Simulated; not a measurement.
**Ti3Ga: which magnetic order is lowest**

A self-consistent run ends on one state, which hangs on the start. Several orders of Ti3Ga are therefore started and their energies compared.

Calculated with an electronic-structure code; PBEsol; plane-wave spin-polarised DFT, collinear, default PAW files, self-consistent single point.

This is a report of a sequence of runs, with most program output left out.

### 1. Set-up

It takes space group Fm-3m (No. 225, cubic). Conventional cell: a = 6.395 Å, b = 6.395 Å, c = 6.395 Å, α = 90.00°, β = 90.00°, γ = 90.00°. Nearest to Ti lie 4 Ti at 2.77 Å and 4 Ga at 2.77 Å. Nearest to Ti lie 8 Ti at 2.77 Å. Nearest to Ga lie 8 Ti at 2.77 Å. Farther neighbours are not listed.

### 2. Run 1 (ferro +++)

A self-consistent run from these starting moments shows which magnetic state they lead to.

All moments start parallel, the simplest order.

File input.yaml:

```yaml
crystal:
  lattice:
    - [0.0, 3.197742, 3.197742]
    - [3.197742, 0.0, 3.197742]
    - [3.197742, 3.197742, 0.0]
  atoms:
    - { symbol: Ti, position: [0.75, 0.75, 0.75], spin: 1.0 }
    - { symbol: Ti, position: [0.0, 0.0, 0.0], spin: 1.0 }
    - { symbol: Ti, position: [0.25, 0.25, 0.25], spin: 1.0 }
    - { symbol: Ga, position: [0.5, 0.5, 0.5] }
magnetization:
  spin_polarized: true
kpoints:
  mp_grid: { grid: [10, 10, 10] }
hamiltonian:
  xc: pbesol
scf:
  occupations: { method: fermi_dirac, width: 0.1 }
  lower_state_search: "off"
checkpoint:
  write: ground.run
  compress: false
  write_wavefunctions: false
  write_every: 100000
```

Run with:

```console
dft run input.yaml --threads 2 --pin off --max-ram 5120MiB --backend cpu --events-out ev --progress --plain --runs-dir out
```

The job ended after 9.1 s (2 threads of Arm Neoverse V2, shared host; peak memory 0.43 GiB; 18 s of CPU time).

Site moment by atom:

```
atom  site moment (μB)
 Ti1             0.176
 Ti2             0.770
 Ti3             0.176
 Ga4            -0.018
```

The run ends ferromagnetic, with moments up to 0.770 μB.

### 3. Run 2 (antiferro q=(0,0,1/2) +−+−−+)

Wavevectors q are in fractions of the reciprocal vectors of the first cell as typed.

Now an order with opposed moments, at the same cutoff and smearing.

The cell is doubled to 8 atoms to hold this order.

input.yaml, the sections that differ from step 2:

```yaml
crystal:
  lattice:
    - [0.0, 3.197742, 3.197742]
    - [3.197742, 0.0, 3.197742]
    - [6.395484, 6.395484, 0.0]
  atoms:
    - { symbol: Ti, position: [0.75, 0.75, 0.375], spin: 1.0 }
    - { symbol: Ti, position: [0.75, 0.75, 0.875], spin: -1.0 }
    - { symbol: Ti, position: [0.0, 0.0, 0.0], spin: 1.0 }
    - { symbol: Ti, position: [0.0, 0.0, 0.5], spin: -1.0 }
    - { symbol: Ti, position: [0.25, 0.25, 0.125], spin: -1.0 }
    - { symbol: Ti, position: [0.25, 0.25, 0.625], spin: 1.0 }
    - { symbol: Ga, position: [0.5, 0.5, 0.25] }
    - { symbol: Ga, position: [0.5, 0.5, 0.75] }
kpoints:
  mp_grid: { grid: [10, 10, 5] }
# magnetization, hamiltonian, scf, checkpoint: as in step 2
```

Run time: 36 s. Hardware: 2 threads; peak memory 0.83 GiB.

Site moment by atom:

```
atom  site moment (μB)
 Ti1            -0.070
 Ti2             0.070
 Ti3             0.609
 Ti4            -0.609
 Ti5             0.070
 Ti6            -0.070
 Ga7             0.000
 Ga8             0.000
```

The run ends antiferromagnetic, with moments up to 0.609 μB; some typed moments fell under 0.15 μB, 3.54 meV an atom above the first run in free energy.

### 4. Run 3 (antiferro q=(0,1/2,1/2) +−+−+−)

The density is converged from the given moments; the state reached depends on that start.

The cell is doubled to 8 atoms to hold this order.

This run holds the same structure in another cell (b 4.522 → 9.045 Å, c 9.045 → 7.833 Å, α 60.0 → 30.0°, β 60.0 → 54.7°).

input.yaml, the sections that differ from step 3:

```yaml
crystal:
  lattice:
    - [0.0, 3.197742, 3.197742]
    - [6.395484, 0.0, 6.395484]
    - [6.395484, 3.197742, 3.197742]
  atoms:
    - { symbol: Ti, position: [0.75, 0.0, 0.75], spin: 1.0 }
    - { symbol: Ti, position: [0.75, 0.5, 0.75], spin: -1.0 }
    - { symbol: Ti, position: [0.0, 0.0, 0.0], spin: 1.0 }
    - { symbol: Ti, position: [0.0, 0.5, 0.0], spin: -1.0 }
    - { symbol: Ti, position: [0.25, 0.0, 0.25], spin: 1.0 }
    - { symbol: Ti, position: [0.25, 0.5, 0.25], spin: -1.0 }
    - { symbol: Ga, position: [0.5, 0.0, 0.5] }
    - { symbol: Ga, position: [0.5, 0.5, 0.5] }
kpoints:
  mp_grid: { grid: [10, 5, 10] }
# magnetization, hamiltonian, scf, checkpoint: as in step 3
```

Wall time 82 s (2 threads); peak memory 1.2 GiB; 2.7 min of CPU time.

Site moment by atom:

```
atom  site moment (μB)
 Ti1            0.0000
 Ti2            0.0000
 Ti3            0.0003
 Ti4           -0.0003
 Ti5            0.0000
 Ti6            0.0000
 Ga7            0.0000
 Ga8            0.0000
```

The run ends non-magnetic by the rule used here (no moment over 0.15 μB; the largest is 0.000), 5.02 meV an atom above the first run in free energy.

### 5. Run 4 (antiferro q=(0,1/2,1/2) +−+−−+)

This order needs a doubled cell of 8 atoms.

Changes to input.yaml since step 4:

```diff
@@ -10,4 +10,4 @@
     - { symbol: Ti, position: [0.0, 0.5, 0.0], spin: -1.0 }
-    - { symbol: Ti, position: [0.25, 0.0, 0.25], spin: 1.0 }
-    - { symbol: Ti, position: [0.25, 0.5, 0.25], spin: -1.0 }
+    - { symbol: Ti, position: [0.25, 0.0, 0.25], spin: -1.0 }
+    - { symbol: Ti, position: [0.25, 0.5, 0.25], spin: 1.0 }
     - { symbol: Ga, position: [0.5, 0.0, 0.5] }
```

Wall time 74 s (2 threads); peak memory 0.84 GiB.

The run ends non-magnetic by the rule used here (no moment over 0.15 μB; the largest is 0.001), 5.02 meV an atom above the first run in free energy.

### 6. Energies of the orders

Lowest of the starts tried; no proof of the ground state; «order kept» is no where a typed moment turned over or fell under 0.15 μB. Ranking, by row:

```
                   typed order        final state  order kept  energy over the lowest (meV an atom)  energy (meV a magnetic atom)  largest moment (μB)  net moment (μB a cell)  atoms
                     ferro +++      ferromagnetic         yes                                     0                             0                 0.77                   1.444      4
  antiferro q=(0,0,1/2) +-+--+  antiferromagnetic          no                                  3.54                          4.72                0.609                       0      8
antiferro q=(0,1/2,1/2) +-+-+-       non-magnetic          no                                 5.016                         6.688                    0                       0      8
antiferro q=(0,1/2,1/2) +-+--+       non-magnetic          no                                 5.016                         6.688                0.001                       0      8
```

### 7. Results

* lowest state found: ferromagnetic (typed ferro +++)
* largest site moment in that state: 0.770 μB
* net moment a cell in that state: 1.44 μB
* next state: antiferromagnetic, 4.72 meV a magnetic atom higher

Of the runs that finished, the ferromagnetic state from the start «ferro +++» lies lowest, with moments up to 0.770 μB, 4.7 meV a magnetic atom below the next, an antiferromagnetic state. 3 of 4 starts lost or turned typed moments, so their energies belong to the state reached, not the one typed. These are free energies at a smearing of 0.1 eV; extrapolated to zero width the step to the next state is 7.88 meV a magnetic atom.

To bear in mind: Only free energies at a smearing of 0.1 eV are compared; with states at the Fermi level the differences shift at zero width. Only 3 distinct end states were reached, which is no proof of the ground state: further patterns and wavevectors are not in the ranking. The cell is a computed entry of a database, at its computed volume; whether it is the phase that this substance takes at low temperature was not checked, so the results belong to this structure alone. The program's own search for lower states was off in the run that this rests on.

[Logs and program files are shortened in this print: banners, set-up blocks, solver, clock and traceback lines can be left out without a mark of their own.]

[Logs are printed without paths, hosts, clocks, repeated set-up lines and the standing remarks that a program may print on its own settings, such as how far it seeks lower states.]

[Hosts, paths, dates, database ids (printed as entryN), source tags and the programs' standing remarks are cut or masked in the printed files.]

[Where a cell is said to come from a database of computed structures, the database is the Materials Project.]
